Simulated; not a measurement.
# BaLiF3 (Pm-3m): V_F, q = +1, part 2 of 2

Wanted: the geometry of V_F at charge +1 in BaLiF3 (Pm-3m), and the states that it brings. We take a cell of 40 host atoms with 1 F taken out.

Plane-wave PAW DFT, PBEsol; relaxation and single points of a defect supercell at fixed charge in a uniform background.

So far: Starting point; Relaxation, PBEsol.

## Step 3: Single point on the relaxed structure

Level of this step: plane-wave PAW DFT, PBEsol; single point of a charged defect supercell on the structure relaxed with PBEsol; PAW set soft_1.

This run also reports how far each state near the gap is spread.

qp1.point/input.yaml reads:

```yaml
crystal:
  checkpoint: "../qp1.relax.run"
  host: checkpoint
total_charge: 1
basis:
  ecutwfc: 420
  xc_grid: 2
hamiltonian:
  xc: pbesol
  pseudopotentials: { kind: paw, paw: { folder: soft_1 }, xc_functional: pbe }
kpoints:
  mp_grid: { grid: [1, 1, 1] }
scf:
  occupations: { method: fixed }
  max_iter: 60
output:
  forces: true
  eigenvalues: true
  charged_corrections:
    epsilon: 2.68
    static_epsilon: 15.74
    defect_position: [0.25, 0.5, 0.25]
  eigenstates: { localisation: true }
  populations: true
  band_densities: [{ bands: [v1, v1] }, { bands: [c1, c1] }]
  write_density: true
  write_potential: true
  volumetric_format: npy
  elf: true
checkpoint:
  read: "../qp1.relax.run"
  write: "../qp1.point.run"
  compress: false
  write_wavefunctions: false
  write_every: 100000
```

Run with:

```bash
$ dft run input.yaml --threads 4 --pin off --max-ram 15073MiB --backend cpu --events-out ev --progress --plain --runs-dir out
```

Numbers of over 12 decimals in the logs are rounded to 6 here.

Log:

```text
[...]
crystal.checkpoint: the structure is that of <dir>, a `relax` run, at its step 5: its result, under pbesol at a charge of 1 e; 39 atoms read, 0 with a starting moment; crystal.structure_sha256 for this input is
[...]
Crystal: 39 atoms, lattice volume = 496.241 Å³
Basis set: ecut = 420 eV, 9771 PW (Γ), exchange–correlation on 108×108×108 points (8 copies of the dense FFT grid, shifted against one another)
Bands: 171, of which v1, the nominal top of the filled ones, is band 132 counted from 1 (131 counted from 0)
Symmetry: 1 space group operations
[...]
k-points: 1
[...]
Stability of the state it starts from, as read at its close in the unpolarized treatment: not read negative (Ritz values of 1 − χ₀K, real part plus size of imaginary part, from 1.0 to 1.3, by its mixing steps under no symmetry)
[...]
SCF iter   1: F=—  HF=-67016.842861 eV  |F-HF|=—  |Δ(HF+E_count)|=         —  Δρ=2.15e-6  dr2=2.03e-8  ethr=2.44e-11  ⟨swp⟩=3.0  Hψ=420  notcnv=0
[...]
SCF iter   2: F=-67016.842861 eV  HF=-67016.842861 eV  |F-HF|=2.01e-8  |Δ(HF+E_count)|=   1.70e-8  Δρ=1.00e-6  dr2=7.75e-9  ethr=7.71e-12  ⟨swp⟩=7.0  Hψ=856  notcnv=0
SCF 1 converged in 2 iterations: F = -67016.842861 eV  dr2 = 7.75e-9
[...]
SCF converged after 2 iterations
Free energy (F): -67016.842861 eV
[...]
Internal energy: -67016.842861 eV  (E = F + TS)
E sigma→0 (E₀):  -67016.842861 eV
Fermi energy:    4.958473 eV
[...]
--- Forces (eV/Å), atoms counted from 1 ---
  atom   1  Ba     0.00002723    -0.00030107    -0.00015488
  atom   2  Li     0.00010640     0.00167013    -0.00035621
  atom   3  F     -0.00030033     0.00028154    -0.00053229
  atom   4  F      0.00027205     0.00086029    -0.00008634
  [... 4 atoms left out ...]
  atom   9  F      0.00036906     0.00025863     0.00005719
  [... 2 atoms left out ...]
  atom  12  Li     0.00026078    -0.00182539     0.00035424
  atom  13  F      0.00014762    -0.00162337     0.00058122
  atom  14  F      0.00024629    -0.00039627    -0.00010457
  [... 3 atoms left out ...]
  atom  18  F      0.00021340     0.00121554     0.00050420
  [... 3 atoms left out ...]
  atom  22  F      0.00040697    -0.00187359     0.00022711
  [... 9 atoms left out ...]
  atom  32  F      0.00064311     0.00147898    -0.00059424
  [... 7 atoms left out ...]
  max |Σ_I F_I| component: 1.30e-5 eV/Å
--- Charged-cell corrections in eV (Makov–Payne, q = +1.000 e, ε = 2.680 of the electrons, 15.740 with the ions) ---
[...]
E_corr1          = +0.962781  (monopole, q²α_M/2εL)
  F Makov-Payne    = n/a  (the rows are of the electrons' constant alone; dft place-levels tells what screens the charge)
[...]
--- Band table (eV) ---
[...]
--- Löwdin populations: 39 sites ---
  site symbol       q [e]
     0     Ba      8.1563
     1     Li      2.2773
     2      F      7.7480
     3      F      7.7480
  [... 4 atoms left out ...]
     8      F      7.7480
  [... 2 atoms left out ...]
    11     Li      2.2773
    12      F      7.7480
    13      F      7.7480
  [... 3 atoms left out ...]
    17      F      7.7480
  [... 3 atoms left out ...]
    21      F      7.7481
  [... 9 atoms left out ...]
    31      F      7.7480
  [... 7 atoms left out ...]
  spilling = 0.008387 (of n_electrons = 264.000000)
--- Band densities, each state counted as filled ---
  window                                       electrons  max residual (eV)  cut levels
  bands: [v1, v1]                               2.000000             3.5e-9           1
  bands: [c1, c1]                               2.000000             2.3e-4           0
```

It took 2.4 s on 4 threads of Arm Neoverse V1, shared host; peak memory 0.56 GiB.

From eigenstates.tsv, first k-point; energies on the run's zero. The participation number counts the atoms that a state is spread over, of 39; bands count from 0.

| spin | band | energy (eV) | occupation | participation | largest share on | share |
| --- | --- | --- | --- | --- | --- | --- |
| both | 126 | 4.788 | 2.00 | 15.1 | F4 | 0.08 |
| both | 127 | 4.807 | 2.00 | 15.8 | F13 | 0.08 |
| both | 128 | 4.816 | 2.00 | 11.7 | F19 | 0.14 |
| both | 129 | 4.873 | 2.00 | 19.9 | F34 | 0.09 |
| both | 130 | 4.958 | 2.00 | 17.8 | F19 | 0.15 |
| both | 131 | 4.958 | 2.00 | 17.8 | F34 | 0.15 |
| both | 132 | 11.199 | 0.00 | 20.1 | Ba11 | 0.08 |
| both | 133 | 11.572 | 0.00 | 20.2 | Ba1 | 0.09 |
| both | 134 | 11.953 | 0.00 | 26.0 | Ba20 | 0.06 |
| both | 135 | 12.895 | 0.00 | 22.0 | Ba30 | 0.08 |
| both | 136 | 12.895 | 0.00 | 22.0 | Ba11 | 0.08 |

Under PBEsol at the zone centre alone, the highest filled state is spread over 18 of 39 atoms, and the lowest empty one, 6.24 eV above it, is spread over 20 of 39 atoms.

Löwdin populations of the atoms near the centre, and their excess over far atoms of the same element, which can also hold differences between inequivalent host sites (the log counts sites from 0):

| atom | distance from the centre (Å) | electrons | excess |
| --- | --- | --- | --- |
| Li12 | 2.13 | 2.277 | -0.016 |
| Li2 | 2.14 | 2.277 | -0.016 |
| F32 | 2.65 | 7.748 | 0.000 |
| F18 | 2.65 | 7.748 | 0.000 |
| F14 | 2.66 | 7.748 | 0.000 |
| F22 | 2.66 | 7.748 | 0.000 |
| F13 | 2.66 | 7.748 | 0.000 |
| F9 | 2.66 | 7.748 | 0.000 |

Smooth density of the highest filled band in the bc plane at fractional x = 0.250, through the centre, with atoms of Li and F within 0.45 Å of it.

Ten steps, logarithmic in the rise over the least value, from '_' (0.00 Å⁻³) to '@' (0.43 Å⁻³), each cell a mean:
```
__________==##==..__________::****::________
__________::--::______..____..----..________
____________..____..----::____....__________
..________________--**##++..______________..
==..______________--%%@@**..______________::
++________________::##@@==________________::
--..______________--##%%++::______________::
__________________::==++--..________________
__________..::..____..::..____::::..________
__________==++--..__________::++++::________
________..++##++..__________::**##::________
______..--##**..______________--##**::______
______..--++==..______________::++==..______
..______..::..________________..::..______..
==::____________________________________..--
**::____________________________________..==
**::______________________________________==
++::____________________________________..==
::..______....__________________....______..
________::----..______________::----..______
______..--**++..______________--##++::______
________--**##--..__________::++##==..______
```
Columns run along b (7.9 Å), rows up along c (7.9 Å). Atoms in or near the plane, at fractional coordinates: Li at (0.23, 0.25), F at (0.27, 0.01), F at (0.00, 0.25), Li at (0.25, 0.75), F at (0.27, 0.49), F at (0.00, 0.75), Li at (0.77, 0.25), F at (0.73, 0.01), Li at (0.75, 0.75), F at (0.73, 0.49), F at (0.50, 0.75).

Smooth density of the lowest empty band in the bc plane at fractional x = 0.250, through the centre, with atoms of Li and F within 0.45 Å of it.

Ten steps, logarithmic in the rise over the least value, from '_' (0.000 Å⁻³) to '@' (0.064 Å⁻³), each cell a mean:
```
++======**##==::..--++++==::..::####++======
============::____::----::..____--==========
----------::..______......______..::--------
::....::::..______________________..::::....
**==__....__________..::..__________..__..++
##==__........______::::..____........__::**
==::......________________________......__--
..::::::::..____________________..::::::::::
====--------..____..::::::..____::--------==
========++**--____--====--::__..++**========
========**%%##++..==****++--::**%%##++======
====------++@@**--**##%%##++--%%%%--------==
--::::..__--++--++##%%%%%%##====++..__..::--
......______..++##%%@@@@@@%%**--..______....
____________==**%%@@@@@@@@%%##++::__________
--..__..----++##%%@@@@@@@@@@%%**----::__..::
--::....====++##%%@@@@@@@@@@%%**====::....--
..______::__==##%%@@@@@@@@%%##**::::..____..
..__________--++##%%@@@@@@%%##==..________..
::::..____::----**%%@@@@%%##++::--____..::::
----::::..==%%++==##%%%%##**--####::..::----
====----++##@@**::++####**==--%%%%**==--====
```
Columns run along b (7.9 Å), rows up along c (7.9 Å). Atoms in or near the plane, at fractional coordinates: Li at (0.23, 0.25), F at (0.27, 0.01), F at (0.00, 0.25), Li at (0.25, 0.75), F at (0.27, 0.49), F at (0.00, 0.75), Li at (0.77, 0.25), F at (0.73, 0.01), Li at (0.75, 0.75), F at (0.73, 0.49), F at (0.50, 0.75).

Electrostatic potential energy in the bc plane at fractional x = 0.250, through the centre, with atoms of Li and F within 0.45 Å of it. With pseudopotentials it is smooth inside the atoms' cores, unlike the true potential.

Ten even steps from '_' (-36 eV) to '@' (12 eV), each cell a mean:
```
@@@@@@@@##....++@@@@@@@@@@@@%%::..--@@@@@@@@
@@@@@@@@@@####@@@@@@@@@@@@@@@@%%##%%@@@@@@@@
@@@@@@@@@@@@@@@@@@@@@@@@@@@@@@@@@@@@@@@@@@@@
++%%@@@@%%**##%%@@@@**++%%@@@@%%**##@@@@@@**
__--%%%%**::--##@@**..__--%%%%++::==##@@**..
__::%%%%++..::**@@**____::%%%%==..::##@@**__
::**@@@@##==++%%@@%%==::**@@@@**==++%%@@%%--
%%@@@@@@@@%%%%@@@@@@@@%%@@@@@@@@%%%%@@@@@@@@
@@@@@@@@@@@@@@@@@@@@@@@@@@@@@@@@@@@@@@@@@@@@
@@@@@@@@%%==--##@@@@@@@@@@@@@@++--**@@@@@@@@
@@@@@@@@++____--@@@@@@@@@@@@##..__::%%@@@@@@
@@@@@@@@++____--@@@@@@@@@@@@##..__::%%@@@@@@
@@@@@@@@%%++==%%@@@@@@@@@@@@@@**==##@@@@@@@@
@@@@@@@@@@@@@@@@@@@@@@@@@@@@@@@@@@@@@@@@@@@@
++%%@@@@##**%%@@@@@@@@@@@@@@@@%%##**%%@@@@**
__--%%##==::++%%@@@@@@@@@@@@@@##--::++%%**..
__::%%##--..==%%@@@@@@@@@@@@%%**::..++%%++__
::**@@%%++==**%%@@@@@@@@@@@@@@%%++==##@@%%--
%%@@@@@@%%%%@@@@@@@@@@@@@@@@@@@@%%%%@@@@@@@@
@@@@@@@@@@####@@@@@@@@@@@@@@@@%%##%%@@@@@@@@
@@@@@@@@##::..++@@@@@@@@@@@@%%--..==@@@@@@@@
@@@@@@@@==____--@@@@@@@@@@@@**____..##@@@@@@
```
Columns run along b (7.9 Å; values clipped at the 3rd and 97th percentile), rows up along c (7.9 Å). Atoms in or near the plane, at fractional coordinates: Li at (0.23, 0.25), F at (0.27, 0.01), F at (0.00, 0.25), Li at (0.25, 0.75), F at (0.27, 0.49), F at (0.00, 0.75), Li at (0.77, 0.25), F at (0.73, 0.01), Li at (0.75, 0.75), F at (0.73, 0.49), F at (0.50, 0.75).

## Step 4: A series in cutoff

qp1.s0/input.yaml reads:

```yaml
crystal:
  checkpoint: "../qp1.relax.run"
  host: checkpoint
total_charge: 1
basis:
  ecutwfc: 200
  xc_grid: 2
hamiltonian:
  xc: pbesol
  pseudopotentials: { kind: paw, paw: { folder: soft_1 }, xc_functional: pbe }
kpoints:
  mp_grid: { grid: [1, 1, 1] }
scf:
  occupations: { method: fixed }
  max_iter: 60
output:
  forces: true
  eigenvalues: true
  charged_corrections:
    epsilon: 2.68
    static_epsilon: 15.74
    defect_position: [0.25, 0.5, 0.25]
checkpoint:
  write: "../qp1.s0.run"
  compress: false
  write_wavefunctions: false
  write_every: 100000
```

Single points on the same structure, on Arm Neoverse V1, shared host:

| setting | threads | energy less the last (eV) | largest force (eV/Å) | SCF cycles | time | peak memory (GiB) |
| --- | --- | --- | --- | --- | --- | --- |
| 200 | 4 | 188.8134 | 0.365 | 12 | 1.9 s | 0.39 |
| 380 | 4 | 0.5529 | 0.008 | 12 | 3.8 s | 0.56 |
| 460 | 4 | 0.0400 | 0.004 | 12 | 4.4 s | 0.65 |
| 520 | 4 | 0.0283 | 0.004 | 12 | 5.1 s | 0.7 |
| 600 | 4 | 0.0147 | 0.004 | 12 | 6.2 s | 0.80 |
| 800 | 4 | 0.0000 | 0.004 | 12 | 9.6 s | 1.1 |

From the caveats of place-levels on the PBEsol run of this state at the zone centre alone, each cut to its opening words:

- charge +1: it parts from the run at its places by a charge that spreads by about 1.7 Å along one vector (1.4 Å or more is wide), by its potential at epsilon 2.68, taken [...]
- charge +1: its only k-point is the zone centre, where a defect's energies can be off by tenths of an eV or more
- charge +1: its alignment with the host at atomic sites is doubtful: the mean over the far sites moves by +0.0849 eV from their farther parts to their nearer, more than [...]
- charge +1: its displacements don't fall off away from the defect: farther atoms stand 0.045 Å off the host's places

## Step 5: Summary of results

* charge: +1
* total moment: none, the run has no spin polarisation
* energy gained in the first finished relaxation of this state as set up: 1.09 eV, from the randomly displaced start
* largest displacement from the ideal sites: 0.15 Å
* atoms nearest to the centre: Li 2.13, Li 2.14, F 2.65, F 2.65, F 2.66, F 2.66, F 2.66, F 2.66, F 2.66, F 2.66 Å
* highest filled state at the first k-point: spread over 18 of 39 atoms
* lowest empty state at the first k-point: 6.24 eV above it, spread over 20 of 39 atoms

What this shows: At charge +1 the cell relaxes by 1.09 eV from its start (a figure that depends in part on that start) in its first finished relaxation; after the last one (PBEsol) atoms stand up to 0.15 Å from the ideal sites; at the first k-point the highest filled state is spread over 18 of 39 atoms and the lowest empty one lies 6.24 eV above it. place-levels (PBEsol) holds charge +1 at 0 μB, and puts (+1/0) at 5.48 eV above the valence top, with a gap of 6.60 eV. The energy fell by 1.087 eV from the randomly displaced start; against the sites as typed, F22 ends farthest off, by 0.15 Å, once the mean shift is taken out. Against a neutral run at the same places, place-levels reads the difference in charge as wide (1.67 Å where it is widest against the cell, wide from 1.37 Å); the carrier so read can be that of either run. Limits: sampling at the zone centre alone can move energies of charged and open-shell states by tenths of an eV or more in cells of this size; the images are only 7.9 Å apart; PBEsol makes the gap too small and tends to spread out bound carriers; spin–orbit coupling, which can matter with heavy atoms, is left out.

[Logs are printed without paths, hosts, clocks, repeated set-up lines and the standing remarks that a program may print on its own settings, such as how far it seeks lower states.]

[Hosts, paths, dates, database ids (printed as entryN), source tags and the programs' standing remarks are cut or masked in the printed files.]

[A defect's name tells the site on which it was built; relaxed atoms can leave that site.]

[For some hosts the program warned that the k-mesh of the response run may be too coarse for force constants and the static dielectric constant; such warnings are not shown here.]
